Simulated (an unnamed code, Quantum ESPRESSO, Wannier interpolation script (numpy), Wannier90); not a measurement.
**Ag: intrinsic spin Hall effect**

Wanted: a Wannier model of Ag with spin–orbit coupling and its spin Hall conductivity.

Calculated with the unnamed code; PBEsol, plane waves, spinors with spin–orbit coupling; Wannier interpolation.

**1. The starting structure**

It takes space group Fm-3m (No. 225, cubic). Conventional cell: a = 4.085 Å, b = 4.085 Å, c = 4.085 Å, α = 90.00°, β = 90.00°, γ = 90.00°. Nearest to Ag lie 12 Ag at 2.89 Å.

The cell is taken from the Crystallography Open Database. 

**2. The state with spin–orbit coupling**

A spin Hall current needs spin–orbit coupling here, so the states are spinors from the start. The run fixes the density and the energy scale for the windows of the Wannier step. A path through the zone is solved too, as a test for the model.

File input.yaml:

```yaml
crystal:
  lattice:
    - [0.0, 2.04275, 2.04275]
    - [2.04275, 0.0, 2.04275]
    - [2.04275, 2.04275, 0.0]
  atoms:
    - { symbol: Ag, position: [0.0, 0.0, 0.0] }
kpoints:
  mp_grid: { grid: [9, 9, 9] }
  band_path:
    path:
      - [0.0, 0.0, 0.0]
      - [0.5, 0.0, 0.5]
      - [0.625, 0.25, 0.625]
      - [0.375, 0.375, 0.75]
      - [0.0, 0.0, 0.0]
      - [0.5, 0.5, 0.5]
    npoints: 15
scf:
  occupations: { method: fermi_dirac, width: 0.05 }
  n_extra_bands: 9
  max_iter: 120
hamiltonian:
  xc: pbesol
magnetization:
  noncollinear: true
  spin_orbit: true
output:
  write_bands: true
  eigenvalues: true
checkpoint:
  write: ck
```

Run with:

```sh
> dft run input.yaml --threads 2 --pin off --max-ram 6144MiB --backend cpu --events-out ev --progress --plain --runs-dir out
```

Numbers of over 12 decimals in the logs are rounded to 6 here.

Output:

```text
scf.n_extra_bands = 9 over 19 filled bands (N_el = 19.0): the run solves 28 bands
Engine: dft, aarch64-unknown-linux-gnu
Pseudopotentials: kind: paw_fr
Pseudopotential: Ag, paw_fr, valence charge 19, recommended cutoff 420 eV (normal), Ag.paw#standard-fr
Functional definition: PBEsol
  exchange = pbesol_x
  correlation = pbesol_c
non-collinear run that drives no moment, with spin-orbit: no starting moment large enough to seed its density (crystal.atoms[].spin), no starting occupations that ask for one, no magnetisation constraint and no magnetic field, so the semilocal B_xc is pinned to zero
Crystal: 1 atoms, lattice volume = 17.048 Å³
Basis set: ecut = 420 eV, 331 PW (Γ)
Bands: 28, of which v1, the nominal top of the filled ones, is band 19 counted from 1 (18 counted from 0)
Symmetry: 48 space group operations + 48 with time reversal
Magnetic group: BNS 225.117 (UNI 1619), of the structure as read, at distance tolerance 2.6e-5 Å
k-points: 35 of 729
Projection manifold: j_resolved (fully-relativistic pseudo-atomic orbitals)
Non-local potential: Ag, projectors of the file, l = 0: 3, l = 1: 4, l = 2: 4, l = 3: 2
PAW form: soft (Blöchl's): semilocal exchange-correlation on the pseudo side does not see the compensation charge
PAW frozen core: Ag, regenerated for the run's functional, and the local potential with it (the file was generated under x = pbe(κ = 0.804, μ = 0.219515), c = pbe(β = 0.066725))
PAW one-centre angular grid: Ag, 590 points (default); XC on 96 Gauss nodes
Initial density: superposition of atomic densities (chi_scale 0.1, normalization cell)
Initial wavefunctions: pseudopotential atomic-orbital guess
Functional: x = pbesol(κ = 0.804, μ = 0.123457), c = pbesol(β = 0.046)
SCF iter   1: F=—  HF=-7524.915258 eV  |F-HF|=—  |Δ(HF+E_count)|=         —  Δρ=8.23e-2  dr2=1.22e0  dr2_m=0.00e0 (ungated)  ethr=3.10e-3  |M|=0.00e0 ∫|m|=0.00e0 μB  |m|>n=0.0e0 m-floor=0.0e0 τ_xc=0.0e0  β_m=0.30  ⟨swp⟩=6.8  Hψ=2329  notcnv=0  defer=4
preconditioner: auto → none  [insulator: Δε(μ)=0.406 eV  Ē_g=15.528 eV  σ=0.050 eV  W_gap=0.93  n_scr=8 (ndim 8)  ℏωp=29.8 eV  f_vac=0.000  D(μ)=0.09/eV (n_scr^D=0)  ε∞_Penn≈4.7]
SCF iter   2: F=—  HF=-7524.594334 eV  |F-HF|=—  |Δ(HF+E_count)|=   3.21e-1  Δρ=1.99e-2  dr2=5.40e-2  dr2_m=0.00e0 (ungated)  ethr=3.10e-3  |M|=0.00e0 ∫|m|=0.00e0 μB  |m|>n=0.0e0 m-floor=0.0e0 τ_xc=0.0e0  β_m=0.33  ⟨swp⟩=2.3  Hψ=911  notcnv=0  defer=104
SCF iter   3: F=—  HF=-7524.579729 eV  |F-HF|=—  |Δ(HF+E_count)|=   1.46e-2  Δρ=1.12e-2  dr2=1.01e-2  dr2_m=0.00e0 (ungated)  ethr=2.84e-4  |M|=0.00e0 ∫|m|=0.00e0 μB  |m|>n=0.0e0 m-floor=0.0e0 τ_xc=0.0e0  β_m=0.57  ⟨swp⟩=2.0  Hψ=597  notcnv=0  defer=104
SCF iter   4: F=—  HF=-7524.574766 eV  |F-HF|=—  |Δ(HF+E_count)|=   4.96e-3  Δρ=5.33e-4  dr2=2.21e-5  dr2_m=0.00e0 (ungated)  ethr=5.29e-5  |M|=0.00e0 ∫|m|=0.00e0 μB  |m|>n=0.0e0 m-floor=0.0e0 τ_xc=0.0e0  β_m=0.78  ⟨swp⟩=2.3  Hψ=777  notcnv=0  defer=104
SCF iter   5: F=—  HF=-7524.574758 eV  |F-HF|=—  |Δ(HF+E_count)|=   7.30e-6  Δρ=9.64e-5  dr2=4.63e-7  dr2_m=0.00e0 (ungated)  ethr=1.16e-7  |M|=0.00e0 ∫|m|=0.00e0 μB  |m|>n=0.0e0 m-floor=0.0e0 τ_xc=0.0e0  β_m=0.89  ⟨swp⟩=2.3  Hψ=645  notcnv=0  defer=104
SCF iter   6: F=-7524.574759 eV  HF=-7524.574759 eV  |F-HF|=7.31e-10  |Δ(HF+E_count)|=   2.61e-7  Δρ=4.14e-6  dr2=1.63e-9  dr2_m=0.00e0 (ungated)  ethr=5.26e-10  |M|=0.00e0 ∫|m|=0.00e0 μB  |m|>n=0.0e0 m-floor=0.0e0 τ_xc=0.0e0  ⟨swp⟩=6.9  Hψ=1715  notcnv=0
SCF 1 converged in 6 iterations: F = -7524.574759 eV  dr2 = 1.63e-9
  greatest PAW one-centre occupation: 1.001 electrons in one spin orbital (limit 2), on the Ag atom at site 0 (counted from 0), in its partial waves of l = 0
NSCF: frozen V_eff on 76 k-points
SCF converged after 6 iterations
Magnetization: |M| = 0.0000 μB,  M = (+0.0000, +0.0000, +0.0000) μB
Absolute magnetization: 0.0000 μB (∫|m|)
  site 0: m = (+0.0000, +0.0000, +0.0000) μB, |m| = 0.0000 μB  (R = 1.19 Å)
Free energy (F): -7524.574759 eV
Harris-Foulkes:  -7524.574759 eV  (|F-HF|=7.31e-10)
Internal energy: -7524.573947 eV  (E = F + TS)
E sigma→0 (E₀):  -7524.574353 eV
Entropy (-TS):   -0.000811 eV (-0.811 meV/atom)
Fermi energy:    17.441409 eV
--- Per-component energies (eV) ---
  E_band       = -237.397864
  E_kinetic    = 527.134636
  E_local      = -2192.382547  (includes V_loc(G=0)·N_el)
  E_nonlocal   = 80.851949
  E_hartree    = 995.819410
  E_xc         = -183.690701
  E_vxc        = -234.377304  (∫ρ·V_xc dr)
  E_paw        = -3835.808944  (= ΣΔE_a)
  E_vpaw       = -410.261416  (= ΣTr[D̂ρ^β])
  E_aug_tail   = 0.000305  (compensation charges beyond the density's cutoff)
  E_ewald      = -2916.822938
  E_core_change = 0.324882  (= ΣΔE_core)
  E_smearing   = -0.000811  (= −TS)
  E_closure    = -0.000000  (closes the sum)
  Σ components = -7524.574759   (vs F -7524.574759, Δ=0.00e0)
--- Band table (eV; the first three rows and the last of 35) ---
  k-point 0: bands = [... 15 lower, 12.6381, 13.5352, 13.5352, 13.5352, 13.5352, 33.0085, 33.0085, 36.3307, ... 5 higher]
  k-point 1: bands = [... 15 lower, 12.7031, 13.4720, 13.4720, 13.5393, 13.5393, 32.8186, 32.8186, 34.3645, ... 5 higher]
  k-point 2: bands = [... 15 lower, 12.8498, 13.4709, 13.4709, 13.6808, 13.6808, 29.3170, 29.3170, 33.7606, ... 5 higher]
  k-point 34: bands = [... 15 lower, 13.5590, 14.4185, 14.4185, 21.1515, 21.1515, 23.9622, 23.9622, 24.7968, ... 5 higher]
```

Wall time 3.2 s (2 threads of Arm Neoverse V1, shared host); peak memory 0.32 GiB.

Numbers from this step:

```yaml
fermi_energy: 17.44 eV
```

The run, held to time reversal, converged; its Fermi energy lies at 17.44 eV on this program's zero.

**3. Overlaps and projections**

Hall sums need up to millions of k-points, far too many to solve directly. Wannier functions carry the Hamiltonian from a coarse mesh to any point. States in the frozen window are kept exactly on the mesh, and the wide outer window gives the s and p orbitals states to project on.

Trial orbitals: Ag 5s, Ag 5p and Ag 4d (18 spinor functions). The windows are counted from the Fermi energy of the run before: outer to 37.6 eV above it, frozen to 3.0 eV.

input.yaml, the sections that differ from step 2:

```yaml
kpoints:
  mp_grid: { grid: [9, 9, 9] }
checkpoint:
  read: ck
output:
  wannier:
    kmesh: [6, 6, 6]
    projections:
      - { species: Ag, l: s, shell: 5 }
      - { species: Ag, l: p, shell: 5 }
      - { species: Ag, l: d, shell: 4 }
    seedname: w
    disentanglement: { window: [9.18, 55.0], frozen_window: [9.18, 20.44] }
# crystal, scf, hamiltonian, magnetization: as in step 2
```

Output:

```text
Ag: the file doesn't list 5p, so it is added from the neutral free atom; the dataset's partial waves leave at most 1.1e-2 of an orbital's norm unspanned inside its sphere
[...]
Crystal: 1 atoms, lattice volume = 17.048 Å³
Basis set: ecut = 420 eV, 331 PW (Γ)
Bands: 28, of which v1, the nominal top of the filled ones, is band 19 counted from 1 (18 counted from 0)
[... 1 set-up line left out ...]
[...]
k-points: 35 of 729
Projection manifold: j_resolved (fully-relativistic pseudo-atomic orbitals)
[...]
Stability of the state it starts from, as read at its close in the noncollinear treatment: not read negative (Ritz values of 1 − χ₀K, real part plus size of imaginary part, from 1.0 to 2.8, by its mixing steps under the symmetry group of the SCF that read it)
[...]
iter 1 solved again at ethr=1.08e-8 eV; its pass at ethr=3.10e-3 eV (dr2=2.05e-6 eV) is discarded
[...]
SCF iter   2: F=-7524.574759 eV  HF=-7524.574759 eV  |F-HF|=1.73e-10  |Δ(HF+E_count)|=  8.59e-10  Δρ=1.73e-6  dr2=1.44e-10  dr2_m=0.00e0 (ungated)  ethr=9.36e-12  |M|=0.00e0 ∫|m|=0.00e0 μB  |m|>n=0.0e0 m-floor=0.0e0 τ_xc=0.0e0  ⟨swp⟩=4.0  Hψ=1397  notcnv=0
SCF 1 converged in 2 iterations: F = -7524.574759 eV  dr2 = 1.44e-10
[...]
NSCF: frozen V_eff on 19 k-points
the Wannier pass solved 19 of the 216 points of its mesh, and has the states at the others by symmetry: states obtained by the crystal's operations at points that were solved too leave a residual of 4.36e-13 eV (read by the count's bands and the next), within 4.76e-6 eV
[...]
SCF converged after 2 iterations
Magnetization: |M| = 0.0000 μB,  M = (+0.0000, +0.0000, +0.0000) μB
Absolute magnetization: 0.0000 μB (∫|m|)
  site 0: m = (+0.0000, +0.0000, +0.0000) μB, |m| = 0.0000 μB  (R = 1.19 Å)
Free energy (F): -7524.574759 eV
[...]
Internal energy: -7524.573947 eV  (E = F + TS)
E sigma→0 (E₀):  -7524.574353 eV
Entropy (-TS):   -0.000811 eV (-0.811 meV/atom)
Fermi energy:    17.441414 eV
[...]
--- Band table (eV; the first three rows and the last of 35) ---
  k-point 0: bands = [... 15 lower, 12.6381, 13.5353, 13.5353, 13.5353, 13.5353, 33.0085, 33.0085, 36.3307, ... 5 higher]
  k-point 1: bands = [... 15 lower, 12.7032, 13.4720, 13.4720, 13.5393, 13.5393, 32.8186, 32.8186, 34.3645, ... 5 higher]
  k-point 2: bands = [... 15 lower, 12.8499, 13.4710, 13.4710, 13.6808, 13.6808, 29.3170, 29.3170, 33.7606, ... 5 higher]
  k-point 34: bands = [... 15 lower, 13.5590, 14.4185, 14.4185, 21.1515, 21.1515, 23.9623, 23.9623, 24.7968, ... 5 higher]
```

Elapsed: 9.8 s, on 2 threads; peak memory 0.57 GiB.

The run wrote the overlaps, projections and energies for the next step.

**4. Interpolation on dense meshes**

The spin Berry curvature peaks sharply where spin–orbit coupling splits states near the Fermi energy, so the sum is repeated on finer meshes, and a temperature smooths the occupation step.

A script picks the subspace from the projections, lowers the spread by a short descent, and takes spin and orbital operators from the orthonormalised projections. Pairs of states closer than 0.02 eV are damped in the spin and orbital sums (the key broadening serves the optics alone). Meshes are rounded to multiples of the Wannier mesh, and the results are averaged over the point group, which imposes its zeros and equalities. The tops of the windows are set anew from the energies on the Wannier mesh. 

File berry.in:

```
seed = w
model = projections
fermi_energy = 17.44141
temperature = 300
threads = 2
electrons = 11
meshes = 42 42 42  90 90 90  132 132 132
reduce_mesh = true
outer_window = 9.18 51.52
frozen_window = 9.18 20.44
subspace_iterations = 15
spread_steps = 150
start = atomic
broadening = 0.2
bands_file = bands.tsv
path = 0 0 0  0.5 0 0.5  0.625 0.25 0.625  0.375 0.375 0.75  0 0 0  0.5 0.5 0.5
check_window = 1.5
```

Run with:

```sh
> python berry.py berry.in
```

Output:

```text
Wannier interpolation of Berry-phase quantities

 bands 46, functions 18, k-points 216 (6 6 6), neighbours 8
 states in the outer window: 26 to 36; frozen: 10 to 12
 subspace: Omega_I = 13.6353 A^2 after 15 iterations; least singular value of the projections 8.88e-02; spread descent 15 steps; share on the trial orbitals 0.9925
 total spread 22.1629 A^2
   n      centre (A)                     spread (A^2)
   1    0.0000    0.0000    0.0000     1.6965
   2    0.0000    0.0000    0.0000     1.6965
   3    0.0000    0.0000    0.0000     2.0940
   4    0.0000    0.0000    0.0000     2.0940
   5    0.0000    0.0000    0.0000     2.0940
   6    0.0000    0.0000    0.0000     2.0940
[...]
sums are averaged over 96 operations of the point group (48 with time reversal)
 Fermi level of the model for 11 electrons at 300 K: 17.1871 eV (-254 meV from the typed one)

 bands on the path within 1.5 eV of the Fermi level: miss against the run's own, r.m.s. 37.1 meV, largest 83 meV (42 levels)
 model ready after 9 s

 anomalous Hall conductivity at the Fermi level (S/cm)
   mesh            T = 0: yz          zx          xy    |  T: yz          zx          xy       seconds   points summed
   42   42   42          0.0         0.0         0.0  |         0.0         0.0         0.0      20.7     74088
   90   90   90          0.0         0.0         0.0  |         0.0         0.0         0.0       7.4     25920
  132  132  132          0.0         0.0         0.0  |         0.0         0.0         0.0      19.8     70848
 mesh 42 42 42: spin Hall z:xy x:yz y:zx      58.4      58.4      58.4; orbital    -801.3    -801.3    -801.3; Nernst   0.000   0.000   0.000
 mesh 90 90 90: spin Hall z:xy x:yz y:zx      58.3      58.3      58.3; orbital    -801.3    -801.3    -801.3; Nernst   0.000   0.000   0.000
 mesh 132 132 132: spin Hall z:xy x:yz y:zx      58.4      58.4      58.4; orbital    -801.7    -801.7    -801.7; Nernst   0.000   0.000   0.000
 largest part removed by the averaging on the shifted mesh 42 42 42 (noise of model and mesh): ahc 0, shc 0, ohc 1

 at the Fermi level, T = 300 K: states below 11.000, density of states 0.268 /eV a cell
[...]
plasma energies xx yy zz (eV):    9.027    9.027    9.027
[...]
spin Hall conductivity ((hbar/e) S/cm); rows current, columns field
   x         0.0        0.0        0.0
             0.0        0.0       58.4
             0.0      -58.4        0.0
   y         0.0        0.0      -58.4
             0.0        0.0        0.0
            58.4        0.0        0.0
   z         0.0       58.4        0.0
           -58.4        0.0        0.0
             0.0        0.0        0.0
 orbital (atom-centred) Hall conductivity ((hbar/e) S/cm); rows current, columns field
   x         0.0        0.0        0.0
             0.0        0.0     -801.7
             0.0      801.7        0.0
   y         0.0        0.0      801.7
             0.0        0.0        0.0
          -801.7        0.0        0.0
   z         0.0     -801.7        0.0
           801.7        0.0        0.0
             0.0        0.0        0.0
[...]
done after 56 s
```

Wall time 57 s (2 threads); peak memory 0.33 GiB; 1.8 min of CPU time.

The model's Fermi energy had to move by over 0.25 eV to hold the electrons, so its sums are not taken as properties.

Read from the output:

- least singular value of the projections: 0.08880
- miss along the path near the Fermi energy, r.m.s.: 0.03713 eV
- miss along the path near the Fermi energy, largest: 0.08265 eV

**5. Summary of results**

```
Hall conductivities : none obtained
```

**Reading.** No Hall value is taken from this chain: the model's Fermi energy moved too far, as told above.

[Logs and program files are shortened in this print: banners, set-up blocks, solver, clock and traceback lines can be left out without a mark of their own.]

[Logs are printed without paths, hosts, clocks, repeated set-up lines and the standing remarks that a program may print on its own settings, such as how far it seeks lower states.]

[Hosts, paths, dates, database ids (printed as entryN), source tags and the programs' standing remarks are cut or masked in the printed files.]

[Where a cell is said to come from a database of computed structures, the database is the Materials Project.]

[Lattice constants of own cells that a recipe calls measured were typed without a cited source.]

[This study's Quantum ESPRESSO runs used version 7.5.]
